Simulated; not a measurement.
# Electron–phonon renormalisation of the gap of Bi2Se3 (Paraguanajuatite)

Wanted: the zero-point renormalisation and temperature dependence of the gap of Bi2Se3 (Paraguanajuatite). The cell was relaxed beforehand at this level; its volume lies 0.7 % under that of the starting entry.

Calculated with an electronic-structure code; DFT PBEsol, scalar-relativistic, plane waves, PAW.

Experimental background.

For Bi2Se3, rhombohedral tetradymite (melt-grown crystal, powdered, 300 K), “Structural and magneto-transport studies of iron intercalated Bi2Se3 single crystals” (2020, arxiv:2002.03609) gives, by powder XRD, Rietveld refinement: lattice constant a (a, hexagonal setting) 4.1375 ± 0.0006 Å; lattice constant c (c, hexagonal setting) 28.6307 ± 0.0009 Å.

For Bi2Se3, rhombohedral alpha (bulk crystal), “Pressure-induced phase transition in Bi2Se3 at 3 GPa: electronic topological transition or not?” (2016, arxiv:1602.05854) quotes earlier work: band gap (bulk band gap, quoted from earlier experiment) about 0.35 eV [literature value quoted in passing; method, temperature and doping not given].

For Bi2Se3, rhombohedral tetradymite (Bridgman single crystal cleaved in nitrogen), “Surface vibrational modes of the topological insulator Bi2Se3 observed by Raman spectroscopy” (2016, arxiv:1611.05926) gives, by polarized Raman, 532 nm: Raman mode (Eg(1) bulk phonon (summary table; running text gives 37)) 39 cm⁻¹ at 13 K [summary table value; running text gives 37 for the same mode]; Raman mode (A1g(1) bulk phonon (summary table; running text gives 72)) 75 cm⁻¹ at 13 K [summary table value; running text gives 72 for the same mode]; Raman mode (Eg(2) bulk phonon (summary table; running text gives 132)) 137 cm⁻¹ at 13 K [summary table value; running text gives 132 for the same mode]; Raman mode (A1g(2) bulk phonon (summary table; running text gives 174)) 180 cm⁻¹ at 13 K [summary table value; running text gives 174 for the same mode]; infrared mode (Eu(1) bulk phonon) 61 cm⁻¹ [literature value quoted from Ref. 37; measurement temperature not given here]; infrared mode (Eu(2) bulk phonon) 133 cm⁻¹ [literature value quoted from Ref. 37; measurement temperature not given here].

“Nuclear magnetic resonance as a probe of electronic states of Bi2Se3” (2013, arxiv:1304.6768) quotes from earlier work for Bi2Se3, rhombohedral tetradymite type (quoted from earlier work): effective mass (conduction electron effective mass from ARPES) 0.19 m0 [literature ARPES value used as input to the Pauli susceptibility; sample doping and …].

**1. The starting structure**

It takes space group R-3m (No. 166, trigonal). The conventional cell has a = 4.130 Å, b = 4.130 Å, c = 28.620 Å, α = 90.00°, β = 90.00°, γ = 120.00°. Bi has 6 Se at 2.85 to 3.06 Å nearest. Se has 6 Bi at 3.06 Å nearest. Nearest to Se lie 3 Bi at 2.85 Å. Farther neighbours and most contacts between anions are not listed.

**2. Tight relaxation**

The runs that follow take small differences, which need a base closer to rest than an ordinary relaxation gives.

The input, input.yaml:

```yaml
crystal:
  lattice:
    - [2.0651702657, 1.1923266088, 9.5399065714]
    - [-2.0651702657, 1.1923266088, 9.5399065714]
    - [0.0, -2.3846532177, 9.5399065714]
  atoms:
    - { symbol: Bi, position: [0.4002584122, 0.4002584122, 0.4002584122] }
    - { symbol: Bi, position: [0.5997415878, 0.5997415878, 0.5997415878] }
    - { symbol: Se, position: [1.0, 0.0, 0.0] }
    - { symbol: Se, position: [0.2116390562, 0.2116390562, 0.2116390562] }
    - { symbol: Se, position: [0.7883609438, 0.7883609438, 0.7883609438] }
kpoints:
  mp_grid: { grid: [12, 12, 12] }
hamiltonian:
  xc: pbesol
scf:
  occupations: { method: gaussian, width: 0.01 }
output:
  forces: true
  stress: true
  eigenvalues: true
relax:
  adjacent_minimum: "off"
  f_tol: 0.001
  max_steps: 60
  cell: { stress_tol: 0.01 }
```

Run with:

```bash
$ dft run input.yaml --threads 16 --pin off --max-ram 61440MiB --backend cuda --events-out ev --progress --plain --runs-dir out
```

Numbers of over 12 decimals in the logs are rounded to 6 here.

Log:

```text
basis.fft_grid_basis auto: the FFT boxes are laid along the combinations [[1, 0, -1], [0, 1, -1], [0, 0, 1]] of the cell's own vectors, 4.130, 4.130 and 9.833 Å long. The dense box has 30×30×72 points. Along the cell's own vectors, as sized, it would have 72×72×72, 5.76 times as many. Of the 12 symmetry operations that the crystal satisfies within crystal.symmetry.tolerance (time reversal apart; of a slab, those that [...]
Engine: dft, aarch64-unknown-linux-gnu
Pseudopotentials: kind: paw
Pseudopotential: Bi, paw, valence charge 15, recommended cutoff 420 eV (normal), Bi.paw
Pseudopotential: Se, paw, valence charge 16, recommended cutoff 420 eV (normal), Se.paw
Functional definition: PBEsol
  exchange = pbesol_x
  correlation = pbesol_c
[...]
Crystal: 5 atoms, lattice volume = 140.944 Å³
Basis set: ecut = 420 eV, 2731 PW (Γ), FFT grids on a1−a3, a2−a3, a3, exchange–correlation on 60×60×144 points (8 copies of the dense FFT grid, shifted against one another)
Bands: 47, of which v1, the nominal top of the filled ones, is band 39 counted from 1 (38 counted from 0)
Symmetry: 12 space group operations
Space group: R-3m (ITA 166), of the structure as read, at distance tolerance 5.2e-5 Å
k-points: 189 of 1728
Non-local potential: Bi, projectors of the file, l = 0: 2, l = 1: 2, l = 2: 2, l = 3: 2
Non-local potential: Se, projectors of the file, l = 0: 2, l = 1: 2, l = 2: 3, l = 3: 1
PAW form: soft (Blöchl's): semilocal exchange-correlation on the pseudo side does not see the compensation charge
PAW frozen core: Bi, regenerated for the run's functional, and the local potential with it (the file was generated under x = pbe(κ = 0.804, μ = 0.219515), c = pbe(β = 0.066725))
PAW frozen core: Se, regenerated for the run's functional, and the local potential with it (the file was generated under x = pbe(κ = 0.804, μ = 0.219515), c = pbe(β = 0.066725))
PAW one-centre angular grid: Bi, 590 points (default); XC on 64 Gauss nodes
PAW one-centre angular grid: Se, 590 points (default); XC on 64 Gauss nodes
Initial density: superposition of atomic densities (neutral atoms: chi_scale 0, normalization atom), corrected by the library's trained network
Initial wavefunctions: pseudopotential atomic-orbital guess
[...]
Functional: x = pbesol(κ = 0.804, μ = 0.123457), c = pbesol(β = 0.046)
SCF iter   1: F=—  HF=-40758.521959 eV  |F-HF|=—  |Δ(HF+E_count)|=         —  Δρ=3.09e-3  dr2=3.57e-2  ethr=1.77e-3  ⟨swp⟩=9.2  Hψ=39608  notcnv=0
preconditioner: auto → Resta (q_TF=auto, 2.472 Å⁻¹)  ε∞=4.1  [insulator: Δε(μ)=0.075 eV  Ē_g=9.336 eV  σ=0.010 eV  W_gap=1.00  n_scr=36 (ndim 8)  ℏωp=16.6 eV  f_vac=0.032  D(μ)=0.00/eV (n_scr^D=0)  ε∞_Penn≈4.1]
SCF iter   2: F=—  HF=-40758.514957 eV  |F-HF|=—  |Δ(HF+E_count)|=   7.00e-3  Δρ=1.20e-3  dr2=4.47e-3  ethr=4.57e-5  ⟨swp⟩=2.7  Hψ=12485  notcnv=0  defer=378
[...]
SCF iter   8: F=-40758.514703 eV  HF=-40758.514703 eV  |F-HF|=6.66e-9  |Δ(HF+E_count)|=   2.17e-7  Δρ=1.79e-6  dr2=5.06e-9  ethr=1.28e-10  ⟨swp⟩=9.5  Hψ=39300  notcnv=0
SCF 1 converged in 8 iterations: F = -40758.514703 eV  dr2 = 5.06e-9
  greatest PAW one-centre occupation: 1.000 electrons in one spin orbital (limit 2), on the Se atom at site 3 (counted from 0), in its partial waves of l = 2
relax step   1: F+E_penalty+E_count = -40758.51470258 eV  Δ(F+E_penalty+E_count) = +0.000e0 eV  max|allowed force component| = 3.203e-3 eV/Å  Δτ_max = 0.0000 Å  P = -0.017 GPa  Ω = 140.944 Å³  (8 SCF iters, dr2 threshold 1.00e-7 eV, accepted)
[...]
Crystal: 5 atoms, lattice volume = 140.881 Å³
[...]
iter 1 solved again at ethr=6.97e-9 eV; its pass at ethr=3.10e-3 eV (dr2=5.44e-6 eV) is discarded
SCF iter   1: F=—  HF=-40758.514715 eV  |F-HF|=—  |Δ(HF+E_count)|=         —  Δρ=6.55e-5  dr2=4.83e-6  ethr=6.97e-9  ⟨swp⟩=3.0  Hψ=43947  notcnv=0
[...]
SCF 2 converged in 7 iterations: F = -40758.514709 eV  dr2 = 3.47e-11
[...]
relax step   2: F+E_penalty+E_count = -40758.51470950 eV  Δ(F+E_penalty+E_count) = -6.913e-6 eV  max|allowed force component| = 4.806e-3 eV/Å  Δτ_max = 0.0014 Å  P = +0.018 GPa  Ω = 140.881 Å³  energy of the carried Pulay correction = +8.950e-6 eV  (7 SCF iters, dr2 threshold 1.59e-9 eV, rejected (line search))
[...]
SCF 3 converged in 8 iterations: F = -40758.514711 eV  dr2 = 5.77e-13
relax step   3: F+E_penalty+E_count = -40758.51471142 eV  Δ(F+E_penalty+E_count) = -8.838e-6 eV  max|allowed force component| = 2.871e-4 eV/Å  Δτ_max = 0.0005 Å  P = -0.001 GPa  Ω = 140.913 Å³  energy of the carried Pulay correction = +4.452e-6 eV  (8 SCF iters, accepted)
[...]
SCF 4 converged in 4 iterations: F = -40758.514707 eV  dr2 = 5.45e-13
relax step   4: F+E_penalty+E_count = -40758.51470688 eV  Δ(F+E_penalty+E_count) = +4.539e-6 eV  max|allowed force component| = 2.880e-4 eV/Å  Δτ_max = 0.0000 Å  P = -0.001 GPa  Ω = 140.913 Å³  stress off target by 3.17e-3 GPa  SCF on the basis re-selected at this cell (its energy is not comparable with the rows above)  (4 SCF iters)
basis re-selected at this cell: Δ(F+E_penalty+E_count) = +4.539e-6 eV, ΔP = +0.000 GPa vs the last step (what re-selecting the basis moved, of the pressure what is left beyond the Pulay correction that the steps carried, after the strain that the cell walked since its last selection, with what the two solves' SCF thresholds leave and, on support functions, any second-order correction that the steps lacked; it is no m [...]
SCF converged after 4 iterations
Free energy (F): -40758.514707 eV
Harris-Foulkes:  -40758.514707 eV  (|F-HF|=7.28e-12)
Internal energy: -40758.514707 eV  (E = F + TS)
E sigma→0 (E₀):  -40758.514707 eV
Fermi energy:    9.120732 eV
--- Per-component energies (eV) ---
  E_band       = -1343.527307
  E_kinetic    = 957.838638
  E_local      = -10341.732096  (includes V_loc(G=0)·N_el)
  E_nonlocal   = -650.077311
  E_hartree    = 4597.440794
  E_xc         = -611.708860
  E_vxc        = -583.671733  (∫ρ·V_xc dr)
  E_paw        = -26621.646149  (= ΣΔE_a)
  E_vpaw       = 79.236278  (= ΣTr[D̂ρ^β])
  E_aug_tail   = -0.002729  (compensation charges beyond the density's cutoff)
  E_ewald      = -8091.831851
  E_core_change = 3.204856  (= ΣΔE_core)
  E_smearing   = -0.000000  (= −TS)
  E_closure    = 0.000000  (closes the sum)
  Σ components = -40758.514707   (vs F -40758.514707, Δ=0.00e0)
--- Forces (eV/Å), atoms counted from 1 ---
  atom   1  Bi     0.00000000     0.00000000    -0.00028803
  atom   2  Bi    -0.00000000    -0.00000000     0.00028803
  atom   3  Se    -0.00000000     0.00000000    -0.00000000
  atom   4  Se     0.00000000     0.00000000    -0.00003167
  atom   5  Se    -0.00000000    -0.00000000     0.00003167
  max |Σ_I F_I| component: 4.63e-18 eV/Å
--- Stress (GPa, compression-positive) ---
       -0.000411       0.000000      -0.000000
        0.000000      -0.000411       0.000000
       -0.000000       0.000000      -0.003167
  P = ⅓ Tr σ = -0.0013 GPa (-0.013 kbar)
--- Band table (eV; the first three rows and the last of 189) ---
  k-point 0: bands = [... 35 lower, 7.2094, 7.8266, 7.8266, 9.0598, 9.1817, 10.3930, 10.3930, 11.1421, ... 4 higher]
  k-point 1: bands = [... 35 lower, 7.5274, 7.6893, 7.7859, 8.6224, 9.7701, 10.6261, 10.6365, 11.3950, ... 4 higher]
  k-point 2: bands = [... 35 lower, 7.7095, 7.7306, 7.9249, 8.3583, 10.3807, 10.7788, 11.0828, 11.2212, ... 4 higher]
  k-point 188: bands = [... 35 lower, 7.5015, 7.6264, 7.6264, 8.5299, 9.6729, 10.7032, 10.7032, 11.0595, ... 4 higher]
--- Relaxed structure (3 steps of the walk, 2 accepted, 1 SCFs on fresh bases) ---
  F+E_penalty+E_count = -40758.51470688 eV   max|allowed force component| = 2.880e-4 eV/Å   (the final SCF, on the basis selected at the relaxed cell)
  cell:  # Å, volume = 140.9126 Å³
    - [2.065109, 1.192291, 9.538354]
    - [-2.065109, 1.192291, 9.538354]
    - [0, -2.384582, 9.538354]
  atoms:
    - { symbol: Bi, position: [0.400241, 0.400241, 0.400241] }
    - { symbol: Bi, position: [0.599759, 0.599759, 0.599759] }
    - { symbol: Se, position: [1.0, 0.0, 0.0] }
    - { symbol: Se, position: [0.211649, 0.211649, 0.211649] }
    - { symbol: Se, position: [0.788351, 0.788351, 0.788351] }
```

Elapsed: 6.8 s, on 1 × NVIDIA GB200 with 16 threads of Arm Neoverse V2, shared host; peak memory 1.2 GiB.

Little changed from the start: no atom moved by 0.005 Å and no cell edge by 0.1 %.

Numbers from this step:

| Quantity | Value |
| --- | --- |
| free energy | -40758.5147 eV |
| pressure | -0.001330 GPa |
| energy per atom | -8151.7029 eV |
| volume per atom | 28.18 Å³ |
| VBM k | 0, 0, 0 |
| CBM k | 0, 0, 0 |
| gap on the ground-state mesh | 0.1219 eV |
| direct gap on the ground-state mesh | 0.1219 eV |

**3. Curvature at the band edges**

Central differences along 13 directions give the curvature at each extremum. Two step lengths are used, which the caption names.

The input, input.yaml:

```yaml
crystal:
  lattice:
    - [2.06510873, 1.1922910811, 9.53835432]
    - [-2.06510873, 1.1922910811, 9.53835432]
    - [0.0, -2.3845821623, 9.53835432]
  atoms:
    - { symbol: Bi, position: [0.4002414184, 0.4002414184, 0.4002414184] }
    - { symbol: Bi, position: [0.5997585816, 0.5997585816, 0.5997585816] }
    - { symbol: Se, position: [1.0, 0.0, 0.0] }
    - { symbol: Se, position: [0.2116489415, 0.2116489415, 0.2116489415] }
    - { symbol: Se, position: [0.7883510585, 0.7883510585, 0.7883510585] }
kpoints:
  mp_grid: { grid: [12, 12, 12] }
hamiltonian:
  xc: pbesol
scf:
  occupations: { method: gaussian, width: 0.01 }
  n_extra_bands: 11
output:
  eigenvalues: true
  eigenstates:
    kpoints:
      - [0.0, 0.0, 0.0]
      - [0.002629378, -0.002629378, 0.0]
      - [0.001518072, 0.001518072, -0.003036144]
      - [0.01214461, 0.01214461, 0.01214461]
      - [0.00293269, -0.000785812, -0.002146878]
      - [0.000785812, -0.00293269, 0.002146878]
      - [0.010446787, 0.006728285, 0.008587536]
      - [-0.006728285, -0.010446787, -0.008587536]
      [... 257 more points cut here ...]
checkpoint:
  read: start.run
  write: ck
  compress: false
  write_wavefunctions: false
  write_every: 100000
```

Log:

```text
Warning: checkpoint.read: basis.xc_grid differs: saved 2, current 1 (points along each axis for each point of the dense box; where the key is left out runs that use forces, runs that use the stress, dielectric runs by a finite field, finite-displacement phonons, runs of phonons.displacement_patterns under a GGA or a meta-GGA, phonons by method: dfpt, dielectric runs by the response, runs on support functions, runs on [...]
[...]
device memory: the entry about to start is reckoned to put 14.9 GiB on a device that reports 182.5 GiB free
GPU FFT provider: cuFFT
GPU libraries: cuBLAS 13.8.1, cuFFT 12.4.0, cuSOLVER 12.3.2
GPU matrix products: emulated (plane waves: as basis.precision tells), large ones in fixed point in workspaces of 1.00 GiB
Crystal: 5 atoms, lattice volume = 140.913 Å³
Basis set: ecut = 420 eV, 2731 PW (Γ), FFT grids on a1−a3, a2−a3, a3
Bands: 50, of which v1, the nominal top of the filled ones, is band 39 counted from 1 (38 counted from 0)
Symmetry: 12 space group operations
[...]
k-points: 189 of 1728
[...]
GPU buffer pool allocated for 64800 grid points (all kernels)
GPU transforms: local potential and band sums: pruned to the plane-wave sphere, on 27×27×72
[...]
SCF iter   1: F=—  HF=-40758.514709 eV  |F-HF|=—  |Δ(HF+E_count)|=         —  Δρ=1.79e-7  dr2=2.15e-11  ethr=4.52e-8  ⟨swp⟩=4.5  Hψ=72155  notcnv=0  defer=1
eigensolver tolerance schedule: the retry pair's looser diagonalisation over-reported the residual by 1637229.12 of it (diagonalisation noise at an unbounded share of the residual, at the tolerance the schedule requests for it); recorded, not acted on — ethr = c·dr2/N_el stays at c = 1.0e-1
[...]
SCF iter   2: F=-40758.514716 eV  HF=-40758.514716 eV  |F-HF|=7.28e-12  |Δ(HF+E_count)|=   7.43e-6  Δρ=1.12e-7  dr2=2.13e-11  ethr=1.00e-12  ⟨swp⟩=8.3  Hψ=44236  notcnv=0
SCF 1 converged in 2 iterations: F = -40758.514716 eV  dr2 = 2.13e-11
[...]
NSCF: frozen V_eff on 265 k-points, pencils in batches of 32, up to order 228
SCF converged after 2 iterations
Free energy (F): -40758.514716 eV
[...]
Internal energy: -40758.514716 eV  (E = F + TS)
E sigma→0 (E₀):  -40758.514716 eV
Fermi energy:    9.120735 eV
[...]
--- Band table (eV; the first three rows and the last of 189) ---
  k-point 0: bands = [... 35 lower, 7.2094, 7.8266, 7.8266, 9.0598, 9.1817, 10.3930, 10.3930, 11.1421, ... 7 higher]
  k-point 1: bands = [... 35 lower, 7.5274, 7.6893, 7.7859, 8.6224, 9.7701, 10.6261, 10.6365, 11.3950, ... 7 higher]
  k-point 2: bands = [... 35 lower, 7.7095, 7.7306, 7.9249, 8.3583, 10.3807, 10.7788, 11.0828, 11.2212, ... 7 higher]
  k-point 188: bands = [... 35 lower, 7.5015, 7.6264, 7.6264, 8.5299, 9.6729, 10.7032, 10.7032, 11.0595, ... 7 higher]
```

Elapsed: 2.6 s, on 1 × NVIDIA GB200 with 16 threads; peak memory 1.3 GiB; 9.3 s of CPU time.

This step gave:

- gap: 0.1219 eV
- least direct gap at the extrema: 0.1219 eV

Principal masses from central differences at 0.008 and 0.03 1/Å; none where several bands meet, where no mass tensor could be fitted or where the gap at the point is too small for a parabola; further search points (duplicates, points on the flank of a listed extremum, points without a mass tensor) are left out. Band extrema:

```tsv
band	point	k1	k2	k3	valleys in the zone	degeneracy	E - E_VBM (eV)	direct gap there (eV)	m1 (m_e)	m2 (m_e)	m3 (m_e)	DOS mass of one valley (m_e)	conductivity mass (m_e)	non-parabolicity (1/eV)
conduction	(0,0,0)	0	0	0	1	1	0.1219	0.1219	0.0786	0.0897	0.0897	0.0859	0.0857	3.9
conduction	(0.18,0.18,0.49)	0.1818	0.1818	0.4856	6	1	0.7278	1.064	0.107	0.152	0.542	0.207	0.169	1.1
conduction	(0,0,-0.5)	0	0	-0.5	3	1	0.7606	1.34	0.0955	0.15	3.77	0.378	0.173	0.99
valence	(0,0,0)	0	0	0	1	1	0	0.1219	0.078	0.143	0.143	0.117	0.112	5.8
```

Cartesian directions of the cell. Directional masses, by row:

```tsv
band	point	branch from the edge	offset from the edge (eV)	m along 100 (m_e)	m along 010 (m_e)	m along 001 (m_e)	m along 110 (m_e)	m along 101 (m_e)	m along 011 (m_e)	m along 111 (m_e)
conduction	(0,0,0)	1	0	0.0896	0.0896	0.0783	0.0896	0.0839	0.0841	0.0856
conduction	(0.18,0.18,0.49)	1	0	0.107	0.509	0.155	0.177	0.127	0.289	0.184
conduction	(0,0,-0.5)	1	0	0.0954	2.4	0.154	0.183	0.118	0.404	0.195
valence	(0,0,0)	1	0	0.143	0.143	0.0777	0.143	0.101	0.101	0.112
```

The refined gap is 0.122 eV, within a few meV of the value on the ground-state mesh. Spin–orbit coupling is left out, and with these heavy atoms it can move the edges and change the masses.

[end of part 1 of 4]

[Launcher and loader lines and one remark on files are left out of these logs.]

[Logs are printed without paths, hosts, clocks, repeated set-up lines and the standing remarks that a program may print on its own settings, such as how far it seeks lower states.]

[Hosts, paths, dates, database ids (printed as entryN), source tags and the programs' standing remarks are cut or masked in the printed files.]
